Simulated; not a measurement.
# V_N in AlN (F-43m), charge 0

One charge state (0) of a vacancy in AlN (F-43m), run in a cell of 64 host atoms with 1 N taken out.

Main program and level: unnamed code; plane-wave PAW DFT, r2SCAN; relaxation and single points of a defect supercell.

### Step 1. The starting structure

The cell holds 63 atoms: 32 Al and 31 N. Its edges and angles: a = 8.739 Å, b = 8.739 Å, c = 8.739 Å, α = 90.0°, β = 90.0°, γ = 90.0°. It derives from AlN (space group F-43m). Nearest the centre at fractional (0.375, 0.375, 0.375): Al11 at 1.89 Å, Al18 at 1.89 Å, Al56 at 1.89 Å, Al33 at 1.89 Å, N30 at 3.09 Å, N22 at 3.09 Å, N5 at 3.09 Å, N6 at 3.09 Å.

Coordinates:

```xyz
63
Lattice="8.7389 0.0000 0.0000 0.0000 0.0000 -8.7389 0.0000 8.7389 0.0000" Properties=species:S:1:pos:R:3 pbc="T T T"
Al    0.0000    0.0000    0.0000
Al    0.0000    2.1847   -2.1847
Al    2.1847    2.1847    0.0000
Al    2.1847    0.0000   -2.1847
N     1.0924    3.2771   -1.0924
N     1.0924    1.0924   -3.2771
N     3.2771    1.0924   -1.0924
Al    0.0000    4.3695    0.0000
Al    0.0000    6.5542   -2.1847
Al    2.1847    6.5542    0.0000
Al    2.1847    4.3695   -2.1847
N     1.0924    7.6466   -1.0924
N     1.0924    5.4618   -3.2771
N     3.2771    5.4618   -1.0924
N     3.2771    7.6466   -3.2771
Al    0.0000    0.0000   -4.3695
Al    0.0000    2.1847   -6.5542
Al    2.1847    2.1847   -4.3695
Al    2.1847    0.0000   -6.5542
N     1.0924    3.2771   -5.4618
N     1.0924    1.0924   -7.6466
N     3.2771    1.0924   -5.4618
N     3.2771    3.2771   -7.6466
Al    0.0000    4.3695   -4.3695
Al    0.0000    6.5542   -6.5542
Al    2.1847    6.5542   -4.3695
Al    2.1847    4.3695   -6.5542
N     1.0924    7.6466   -5.4618
N     1.0924    5.4618   -7.6466
N     3.2771    5.4618   -5.4618
N     3.2771    7.6466   -7.6466
Al    4.3695    0.0000    0.0000
Al    4.3695    2.1847   -2.1847
Al    6.5542    2.1847    0.0000
Al    6.5542    0.0000   -2.1847
N     5.4618    3.2771   -1.0924
N     5.4618    1.0924   -3.2771
N     7.6466    1.0924   -1.0924
N     7.6466    3.2771   -3.2771
Al    4.3695    4.3695    0.0000
Al    4.3695    6.5542   -2.1847
Al    6.5542    6.5542    0.0000
Al    6.5542    4.3695   -2.1847
N     5.4618    7.6466   -1.0924
N     5.4618    5.4618   -3.2771
N     7.6466    5.4618   -1.0924
N     7.6466    7.6466   -3.2771
Al    4.3695    0.0000   -4.3695
Al    4.3695    2.1847   -6.5542
Al    6.5542    2.1847   -4.3695
Al    6.5542    0.0000   -6.5542
N     5.4618    3.2771   -5.4618
N     5.4618    1.0924   -7.6466
N     7.6466    1.0924   -5.4618
N     7.6466    3.2771   -7.6466
Al    4.3695    4.3695   -4.3695
Al    4.3695    6.5542   -6.5542
Al    6.5542    6.5542   -4.3695
Al    6.5542    4.3695   -6.5542
N     5.4618    7.6466   -5.4618
N     5.4618    5.4618   -7.6466
N     7.6466    5.4618   -5.4618
N     7.6466    7.6466   -7.6466
```

Known beforehand: the electronic dielectric constant, 4.64, and the static one, 8.51, computed on the host (DFPT, PBEsol, on the r2SCAN cell), and a cell off the functional's own equilibrium shifts the ionic part.

The cell's shortest repeat is 8.7 Å.

The run is spin-polarised, with the moment locked to 1 μB.

### Step 2. Relaxation, r2SCAN

Random displacements of about 0.05 Å break the site symmetry at the start, so that the relaxation can reach a distorted minimum if there is one. Forces are taken at one point at (¼, ¼, ¼). The electron count is odd, so at least one spin is unpaired; this run locks the moment at 1 μB.

The input, q0_M1.relax/input.yaml:

```yaml
crystal:
  lattice:
    - [8.73891982, 0.0, 0.0]
    - [0.0, 0.0, -8.73891982]
    - [0.0, 8.73891982, 0.0]
  atoms:
    - { symbol: Al, position: [0.0, 0.0, 0.0] }
    - { symbol: Al, position: [0.0, 0.25, 0.25] }
    - { symbol: Al, position: [0.25, 0.0, 0.25] }
    - { symbol: Al, position: [0.25, 0.25, 0.0] }
    - { symbol: "N", position: [0.125, 0.125, 0.375] }
    - { symbol: "N", position: [0.125, 0.375, 0.125] }
    - { symbol: "N", position: [0.375, 0.125, 0.125] }
    - { symbol: Al, position: [0.0, 0.0, 0.5] }
    - { symbol: Al, position: [0.0, 0.25, 0.75] }
    - { symbol: Al, position: [0.25, 0.0, 0.75] }
    - { symbol: Al, position: [0.25, 0.25, 0.5] }
    - { symbol: "N", position: [0.125, 0.125, 0.875] }
    - { symbol: "N", position: [0.125, 0.375, 0.625] }
    - { symbol: "N", position: [0.375, 0.125, 0.625] }
    - { symbol: "N", position: [0.375, 0.375, 0.875] }
    - { symbol: Al, position: [0.0, 0.5, 0.0] }
    - { symbol: Al, position: [0.0, 0.75, 0.25] }
    - { symbol: Al, position: [0.25, 0.5, 0.25] }
    - { symbol: Al, position: [0.25, 0.75, 0.0] }
    - { symbol: "N", position: [0.125, 0.625, 0.375] }
    - { symbol: "N", position: [0.125, 0.875, 0.125] }
    - { symbol: "N", position: [0.375, 0.625, 0.125] }
    - { symbol: "N", position: [0.375, 0.875, 0.375] }
    - { symbol: Al, position: [0.0, 0.5, 0.5] }
    - { symbol: Al, position: [0.0, 0.75, 0.75] }
    - { symbol: Al, position: [0.25, 0.5, 0.75] }
    - { symbol: Al, position: [0.25, 0.75, 0.5] }
    - { symbol: "N", position: [0.125, 0.625, 0.875] }
    - { symbol: "N", position: [0.125, 0.875, 0.625] }
    - { symbol: "N", position: [0.375, 0.625, 0.625] }
    - { symbol: "N", position: [0.375, 0.875, 0.875] }
    - { symbol: Al, position: [0.5, 0.0, 0.0] }
    - { symbol: Al, position: [0.5, 0.25, 0.25] }
    - { symbol: Al, position: [0.75, 0.0, 0.25] }
    - { symbol: Al, position: [0.75, 0.25, 0.0] }
    - { symbol: "N", position: [0.625, 0.125, 0.375] }
    - { symbol: "N", position: [0.625, 0.375, 0.125] }
    - { symbol: "N", position: [0.875, 0.125, 0.125] }
    - { symbol: "N", position: [0.875, 0.375, 0.375] }
    - { symbol: Al, position: [0.5, 0.0, 0.5] }
    - { symbol: Al, position: [0.5, 0.25, 0.75] }
    - { symbol: Al, position: [0.75, 0.0, 0.75] }
    - { symbol: Al, position: [0.75, 0.25, 0.5] }
    - { symbol: "N", position: [0.625, 0.125, 0.875] }
    - { symbol: "N", position: [0.625, 0.375, 0.625] }
    - { symbol: "N", position: [0.875, 0.125, 0.625] }
    - { symbol: "N", position: [0.875, 0.375, 0.875] }
    - { symbol: Al, position: [0.5, 0.5, 0.0] }
    - { symbol: Al, position: [0.5, 0.75, 0.25] }
    - { symbol: Al, position: [0.75, 0.5, 0.25] }
    - { symbol: Al, position: [0.75, 0.75, 0.0] }
    - { symbol: "N", position: [0.625, 0.625, 0.375] }
    - { symbol: "N", position: [0.625, 0.875, 0.125] }
    - { symbol: "N", position: [0.875, 0.625, 0.125] }
    - { symbol: "N", position: [0.875, 0.875, 0.375] }
    - { symbol: Al, position: [0.5, 0.5, 0.5] }
    - { symbol: Al, position: [0.5, 0.75, 0.75] }
    - { symbol: Al, position: [0.75, 0.5, 0.75] }
    - { symbol: Al, position: [0.75, 0.75, 0.5] }
    - { symbol: "N", position: [0.625, 0.625, 0.875] }
    - { symbol: "N", position: [0.625, 0.875, 0.625] }
    - { symbol: "N", position: [0.875, 0.625, 0.625] }
    - { symbol: "N", position: [0.875, 0.875, 0.875] }
  host:
    repeats: [2, 2, 2]
    atoms:
      - { symbol: Al, position: [0.0, 0.0, 0.0] }
      - { symbol: Al, position: [0.0, 0.5, 0.5] }
      # ... 6 more atoms of the perfect host
basis:
  ecutwfc: 500
  xc_grid: 2
hamiltonian:
  xc: r2scan
  pseudopotentials: { kind: paw, paw: { folder: soft_1 } }
kpoints:
  mp_grid: { grid: [1, 1, 1], shift: [0.25, 0.25, 0.25] }
magnetization:
  spin_polarized: true
  initial_magnetization: 1
  spin_locking: { lock_magnetization: hard }
scf:
  occupations: { method: fixed }
  max_iter: 80
output:
  forces: true
  charged_corrections:
    epsilon: 4.64
    static_epsilon: 8.51
    defect_position: [0.375, 0.375, 0.375]
relax:
  f_tol: 0.02
  max_steps: 80
  random_displacement: { amplitude: 0.05, seed: 5783 }
checkpoint:
  write: "../q0_M1.relax.run"
  compress: false
  write_wavefunctions: true
  write_every: 100000
```

Launch:

```
> dft run input.yaml --threads 4 --pin off --max-ram 7536MiB --backend cpu --events-out ev --progress --plain --runs-dir out
```

Numbers of over 12 decimals in the logs are rounded to 6 here.

The program printed:

```text
[... repeated set-up lines and file paths are left out, and long positions are rounded to six places ...]
Warning: This run holds its total moment fixed (magnetization.spin_locking.lock_magnetization: hard) and mixes its density by anderson or broyden (scf.mixing.algorithm, typed or taken by auto). [...]
Engine: dft, aarch64-unknown-linux-gnu
Pseudopotentials: kind: paw
Pseudopotential: Al, paw, valence charge 3, recommended cutoff 500 eV (meta_gga), soft_1/Al.paw
Pseudopotential: N, paw, valence charge 5, recommended cutoff 500 eV (meta_gga), soft_1/N.paw
Functional definition: r2SCAN
  parameter k0 = 0.174
  parameter k1 = 0.065
  parameter a1 = 4.9479
  exchange = r2scan_x(k0 = k0, k1 = k1, a1 = a1)
  correlation = r2scan_c
Crystal: 63 atoms, lattice volume = 667.380 Å³
Basis set: ecut = 500 eV, 16879 PW (Γ), exchange–correlation on 128×128×128 points (8 copies of the dense FFT grid, shifted against one another)
Bands: 189, of which v1, the nominal top of the filled ones, is band 126 counted from 1 (125 counted from 0)
Symmetry: 1 space group operations
k-points: 1
Non-local potential: Al, projectors of the file, l = 0: 2, l = 1: 2, l = 2: 1
Non-local potential: N, projectors of the file, l = 0: 2, l = 1: 2, l = 2: 1
PAW form: soft (Blöchl's): semilocal exchange-correlation on the pseudo side does not see the compensation charge
PAW frozen core: Al, regenerated for the run's functional (the file was generated under x = pbe(κ = 0.804, μ = 0.219515), c = pbe(β = 0.066725))
PAW frozen core: N, regenerated for the run's functional (the file was generated under x = pbe(κ = 0.804, μ = 0.219515), c = pbe(β = 0.066725))
PAW one-centre angular grid: Al, 302 points (default); XC on 160 Gauss nodes
PAW one-centre angular grid: N, 302 points (default); XC on 160 Gauss nodes
Initial density: superposition of atomic densities (chi_scale 0.1, normalization cell, long waves kept (reshape's long-wave potential 0.18 eV rms))
Starting moments: Σ|m| = 1 μB on 63 of 63 sites
Initial wavefunctions: pseudopotential atomic-orbital guess
Functional: x = r2scan, c = r2scan; τ floored in thin density (d = 2e-4 eV/Å³)
SCF iter   1: F=—  HF=-29348.677679 eV  |F-HF|=—  |Δ(HF+E_count)|=         —  Δρ=6.66e-2 (↑6.59e-2 ↓6.66e-2)  dr2=1.46e2  dr2_τ=4.22e0  dr2_m=2.56e-2  M=1.000 μB ∫|m|=1.003 μB  β_m=1.20  ethr=3.10e-3  ⟨swp⟩=4.0  Hψ=1196  notcnv=0  defer=118
preconditioner: auto → Resta (q_TF=auto, 2.318 Å⁻¹)  ε∞=3.2  [insulator: Δε(μ)=0.175 eV  Ē_g=15.210 eV  n_scr=146 (ndim 8)  ℏωp=22.8 eV  f_vac=0.000  ε∞_Penn≈3.2]
spin=Collinear: Resta preconditioning applied to the charge; magnetization (m = ρ↑ − ρ↓) channel mixes plain (no charge-response kernel on spin).
SCF iter   2: F=—  HF=-29320.365087 eV  |F-HF|=—  |Δ(HF+E_count)|=    2.83e1  Δρ=3.38e-2 (↑3.38e-2 ↓3.38e-2)  dr2=3.80e1  dr2_τ=3.34e-1  dr2_m=2.58e-3  M=1.000 μB ∫|m|=1.103 μB  β_m=1.20  ethr=3.10e-3  ⟨swp⟩=3.0  Hψ=663  notcnv=0  defer=122  κ⁻¹=1.0e0(r=1)
SCF iter   3: F=—  HF=-29316.247411 eV  |F-HF|=—  |Δ(HF+E_count)|=    4.12e0  Δρ=1.73e-2 (↑1.73e-2 ↓1.73e-2)  dr2=4.96e0  dr2_τ=5.14e-2  dr2_m=3.60e-4  M=1.000 μB ∫|m|=1.194 μB  β_m=1.20  ethr=3.10e-3  ⟨swp⟩=2.0  Hψ=650  notcnv=0  defer=118  κ⁻¹=5.9e-2(r=2)
SCF iter   4: F=—  HF=-29316.788310 eV  |F-HF|=—  |Δ(HF+E_count)|=   5.41e-1  Δρ=1.14e-2 (↑1.14e-2 ↓1.14e-2)  dr2=1.77e0  dr2_τ=2.52e-2  dr2_m=8.90e-5  M=1.000 μB ∫|m|=1.190 μB  β_m=1.20  ethr=1.98e-3  ⟨swp⟩=2.0  Hψ=332  notcnv=0  defer=122  κ⁻¹=5.9e-3(r=3)
SCF iter   5: F=—  HF=-29316.986907 eV  |F-HF|=—  |Δ(HF+E_count)|=   1.99e-1  Δρ=1.27e-3 (↑1.27e-3 ↓1.27e-3)  dr2=2.80e-2  dr2_τ=6.65e-4  dr2_m=1.53e-4  M=1.000 μB ∫|m|=1.163 μB  β_m=1.20  ethr=7.06e-4  ⟨swp⟩=2.0  Hψ=270  notcnv=0  defer=122  κ⁻¹=3.9e-5(r=4)
SCF iter   6: F=—  HF=-29316.991899 eV  |F-HF|=—  |Δ(HF+E_count)|=   4.99e-3  Δρ=6.72e-4 (↑6.55e-4 ↓6.72e-4)  dr2=9.17e-3  dr2_τ=1.42e-4  dr2_m=7.46e-5  M=1.000 μB ∫|m|=1.156 μB  β_m=1.20  ethr=1.12e-5  ⟨swp⟩=2.5  Hψ=550  notcnv=0  defer=123  κ⁻¹=2.1e-5(r=5)
SCF iter   7: F=—  HF=-29316.995459 eV  |F-HF|=—  |Δ(HF+E_count)|=   3.56e-3  Δρ=2.70e-4 (↑2.70e-4 ↓2.08e-4)  dr2=1.48e-3  dr2_τ=9.77e-6  dr2_m=5.24e-5  M=1.000 μB ∫|m|=1.151 μB  β_m=1.20  ethr=3.65e-6  ⟨swp⟩=2.5  Hψ=540  notcnv=0  defer=123  κ⁻¹=9.0e-6(r=6)
SCF iter   8: F=—  HF=-29316.995985 eV  |F-HF|=—  |Δ(HF+E_count)|=   5.26e-4  Δρ=2.36e-4 (↑2.36e-4 ↓1.79e-4)  dr2=1.37e-3  dr2_τ=7.33e-6  dr2_m=2.20e-5  M=1.000 μB ∫|m|=1.151 μB  β_m=1.20  ethr=5.89e-7  ⟨swp⟩=2.0  Hψ=452  notcnv=0  defer=123  κ⁻¹=9.8e-7(r=7)
SCF iter   9: F=—  HF=-29316.996163 eV  |F-HF|=—  |Δ(HF+E_count)|=   1.79e-4  Δρ=1.84e-4 (↑1.84e-4 ↓1.43e-4)  dr2=9.52e-4  dr2_τ=4.67e-6  dr2_m=7.84e-6  M=1.000 μB ∫|m|=1.151 μB  β_m=1.20  ethr=5.44e-7  ⟨swp⟩=2.0  Hψ=455  notcnv=0  defer=123  κ⁻¹=2.4e-7(r=8)
SCF iter  10: F=—  HF=-29316.996113 eV  |F-HF|=—  |Δ(HF+E_count)|=   5.04e-5  Δρ=7.75e-5 (↑6.25e-5 ↓7.75e-5)  dr2=1.86e-4  dr2_τ=6.74e-7  dr2_m=3.18e-6  M=1.000 μB ∫|m|=1.149 μB  β_m=1.20  ethr=3.79e-7  ⟨swp⟩=3.0  Hψ=517  notcnv=0  defer=123  κ⁻¹=4.1e-7(r=8)
[...]
relax step   3: F+E_penalty+E_count = -29318.61083826 eV  Δ(F+E_penalty+E_count) = -3.153e-1 eV  max|allowed force component| = 1.131e0 eV/Å  Δτ_max = 0.1653 Å  (8 SCF iters, dr2 threshold 6.42e-5 eV, accepted)
relax step   4: F+E_penalty+E_count = -29318.93217447 eV  Δ(F+E_penalty+E_count) = -3.213e-1 eV  max|allowed force component| = 1.082e-1 eV/Å  Δτ_max = 0.1072 Å  (7 SCF iters, dr2 threshold 1.00e-4 eV, accepted)
relax step   5: F+E_penalty+E_count = -29318.94055542 eV  Δ(F+E_penalty+E_count) = -8.381e-3 eV  max|allowed force component| = 3.636e-2 eV/Å  Δτ_max = 0.0127 Å  (9 SCF iters, dr2 threshold 7.31e-7 eV, accepted)
[...]
relax step   6: F+E_penalty+E_count = -29318.94111542 eV  Δ(F+E_penalty+E_count) = -5.600e-4 eV  max|allowed force component| = 8.099e-3 eV/Å  Δτ_max = 0.0025 Å  (8 SCF iters, accepted)
NSCF: frozen V_eff on 1 k-points
the band table was solved once a step of the walk had ended and its energy, with any forces and stress, was formed, with the checks that follow a solve (2164 applications of the Hamiltonian). They found nothing against the state; [...]
iter 1 solved again at ethr=1.35e-12 eV; its pass at ethr=3.10e-3 eV (dr2=3.40e-9 eV) is discarded
SCF iter   1: F=—  HF=-29318.941115 eV  |F-HF|=—  |Δ(HF+E_count)|=         —  Δρ=3.87e-7 (↑3.87e-7 ↓3.65e-7)  dr2=3.36e-9  dr2_τ=2.19e-11  dr2_m=1.59e-11  M=1.000 μB ∫|m|=1.232 μB  β_m=1.20  ethr=1.35e-12  ⟨swp⟩=2.0  Hψ=1297  notcnv=0
SCF iter   2: F=-29318.941115 eV  HF=-29318.941115 eV  |F-HF|=3.97e-10  |Δ(HF+E_count)|=  4.98e-10  Δρ=2.77e-7 (↑2.77e-7 ↓2.76e-7)  dr2=1.77e-9  dr2_τ=1.12e-11  dr2_m=6.18e-13  M=1.000 μB ∫|m|=1.232 μB  ethr=1.34e-12  ⟨swp⟩=2.0  Hψ=575  notcnv=0
SCF 7 converged in 2 iterations: F = -29318.941115 eV  dr2 = 1.77e-9
NSCF: frozen V_eff on 1 k-points
the band table was solved once a step of the walk had ended and its energy, with any forces and stress, was formed, with the checks that follow a solve (1544 applications of the Hamiltonian). They found nothing against the state; [...]
SCF converged after 2 iterations
Stability not checked: this state was not tested for a lower state beside it, because the mixer in use, unlike msr1, does not test its closes by its own steps (another_mixer; see scf.mixing.algorithm and scf.lower_state_search)
Magnetization: 1.0000 μB (126.0000 up, 125.0000 down)
Absolute magnetization: 1.2402 μB (∫|ρ↑−ρ↓|, with the PAW one-centre terms)
Spin contamination: 0.0203 ħ² per cell (⟨S²⟩ above its minimum at these occupations)
Per-site moments (μB) at R_I (Å): [(0.000141074, 0.780023), (0.00019685, 0.774974), (0.000235873, 0.779964), [... 60 left out ...]
Free energy (F): -29318.941115 eV
Harris-Foulkes:  -29318.941115 eV  (|F-HF|=3.97e-10)
Internal energy: -29318.941115 eV  (E = F + TS)
E sigma→0 (E₀):  -29318.941115 eV
Fermi energy:    9.853292 (↑ 9.853292, ↓ 7.198734) eV
--- Per-component energies (eV) ---
  E_band       = 341.972882
  E_kinetic    = 4907.130992
  E_local      = -6738.984305  (includes V_loc(G=0)·N_el)
  E_nonlocal   = 1361.821837
  E_hartree    = 2531.089727
  E_xc         = -3016.947379
  E_vxc        = -3681.046407  (∫ρ·V_xc dr)
  E_paw        = -19228.596390  (= ΣΔE_a)
  E_vpaw       = -765.089426  (= ΣTr[D̂ρ^β])
  E_aug_tail   = -0.000185  (compensation charges beyond the density's cutoff)
  E_vtau       = 195.960923  (kinetic-family band-sum trace: ∫τ·v_τ [+ j·A + Jᵃ·Aᵃ] dr)
  E_ewald      = -9131.615445
  E_core_change = -2.839968  (= ΣΔE_core)
  E_smearing   = -0.000000  (= −TS)
  E_closure    = 0.000000  (closes the sum)
  Σ components = -29318.941115   (vs F -29318.941115, Δ=0.00e0)
--- Forces (eV/Å), atoms counted from 1 ---
  atom   1  Al    -0.00082301     0.00515370     0.00075538
  atom   2  Al    -0.00058453     0.00233462    -0.00128372
  [... 2 atoms left out ...]
  atom   5  N      0.00113564    -0.00471351    -0.00017790
  atom   6  N      0.00083772    -0.00207704     0.00229372
  [... 4 atoms left out ...]
  atom  11  Al    -0.00362901     0.00678602    -0.00479684
  [... 1 atom left out ...]
  atom  13  N     -0.00036918    -0.00373069    -0.00168403
  atom  14  N      0.00340245    -0.00169421    -0.00019620
  [... 3 atoms left out ...]
  atom  18  Al    -0.00176434     0.00039609     0.00172022
  [... 3 atoms left out ...]
  atom  22  N      0.00151683    -0.00450309     0.00150715
  [... 7 atoms left out ...]
  atom  30  N     -0.00022561     0.00008350    -0.00307478
  [... 2 atoms left out ...]
  atom  33  Al     0.00553076    -0.00209878    -0.00710281
  [... 22 atoms left out ...]
  atom  56  Al    -0.00798645    -0.00427093     0.00415100
  [... 7 atoms left out ...]
  max |Σ_I F_I| component: 9.58e-3 eV/Å
--- Band table (eV) ---
  k-point 0 ↑: bands = ["-8.9055", "-8.3875", "-8.3751", "-8.2888", [... 181 left out ...] "18.1960", "18.2204", "18.3512", "18.4812"]
  k-point 0 ↓: bands = ["-8.8919", "-8.3739", "-8.3600", "-8.2741", [... 181 left out ...] "18.2277", "18.2401", "18.3868", "18.5118"]
--- Relaxed structure (6 steps of the walk, 6 accepted, 0 SCFs on fresh bases) ---
  F+E_penalty+E_count = -29318.94111542 eV   max|allowed force component| = 8.099e-3 eV/Å
  atoms:
    - { symbol: Al, position: [-0.000532, 0.000145, -0.000476] }
    - { symbol: Al, position: [-2.4327404552475676e-5, 0.250040, 0.250367] }
    [... 2 atoms left out ...]
    - { symbol: N, position: [0.120711, 0.121684, 0.373516] }
    - { symbol: N, position: [0.129595, 0.376192, 0.129695] }
    [... 4 atoms left out ...]
    - { symbol: Al, position: [0.254331, 0.240781, 0.493538] }
    [... 1 atom left out ...]
    - { symbol: N, position: [0.129518, 0.372575, 0.619442] }
    - { symbol: N, position: [0.375427, 0.122500, 0.627279] }
    [... 3 atoms left out ...]
    - { symbol: Al, position: [0.255549, 0.507006, 0.255641] }
    [... 3 atoms left out ...]
    - { symbol: N, position: [0.375646, 0.626247, 0.121901] }
    [... 7 atoms left out ...]
    - { symbol: N, position: [0.373655, 0.627120, 0.628197] }
    [... 2 atoms left out ...]
    - { symbol: Al, position: [0.493472, 0.240754, 0.254391] }
    [... 22 atoms left out ...]
    - { symbol: Al, position: [0.495013, 0.509158, 0.495104] }
    [... 7 atoms left out ...]
```

The job ended after 2.2 min (4 threads of Arm Neoverse V2, shared host; peak memory 2.1 GiB; 8.5 min of CPU time).

The steps of the relaxation:

```
step  energy less that of the first step (eV)  largest force component (eV/Å)
   1                                   0.0000                          1.5760
   2                                  -1.2993                          1.0138
   3                                  -1.6146                          1.1308
   4                                  -1.9359                          0.1082
   5                                  -1.9443                          0.0364
   6                                  -1.9448                          0.0081
```

The atoms that moved most (Å, from the sites as typed, ahead of the random displacement, the mean shift of all atoms taken out):

```
atom      dx      dy      dz  length
Al11   0.042  -0.053   0.076   0.102
Al33  -0.053   0.041   0.076   0.102
Al56  -0.040  -0.040  -0.085   0.102
Al18   0.052   0.052  -0.066   0.099
 N45  -0.044  -0.044  -0.019   0.065
 N37  -0.046   0.043   0.016   0.065
 N13   0.043  -0.045   0.016   0.065
  N6   0.044   0.044  -0.015   0.064
```

The largest force component ends at 0.0081 eV/Å, within the tolerance of 0.02 eV/Å. The energy fell by 1.94 eV, counted from the randomly displaced start.

The atoms nearest to the centre after the run:

```
atom  distance (Å)
Al18         1.873
Al33         1.887
Al11         1.887
Al56         1.891
 N45         3.022
 N37         3.026
 N13         3.027
  N6         3.032
```

(Continued in part 2 of 2.)

[Logs are printed without paths, hosts, clocks, repeated set-up lines and the standing remarks that a program may print on its own settings, such as how far it seeks lower states.]

[Hosts, paths, dates, database ids (printed as entryN), source tags and the programs' standing remarks are cut or masked in the printed files.]

[A defect's name tells the site on which it was built; relaxed atoms can leave that site.]

[For some hosts the program warned that the k-mesh of the response run may be too coarse for force constants and the static dielectric constant; such warnings are not shown here.]
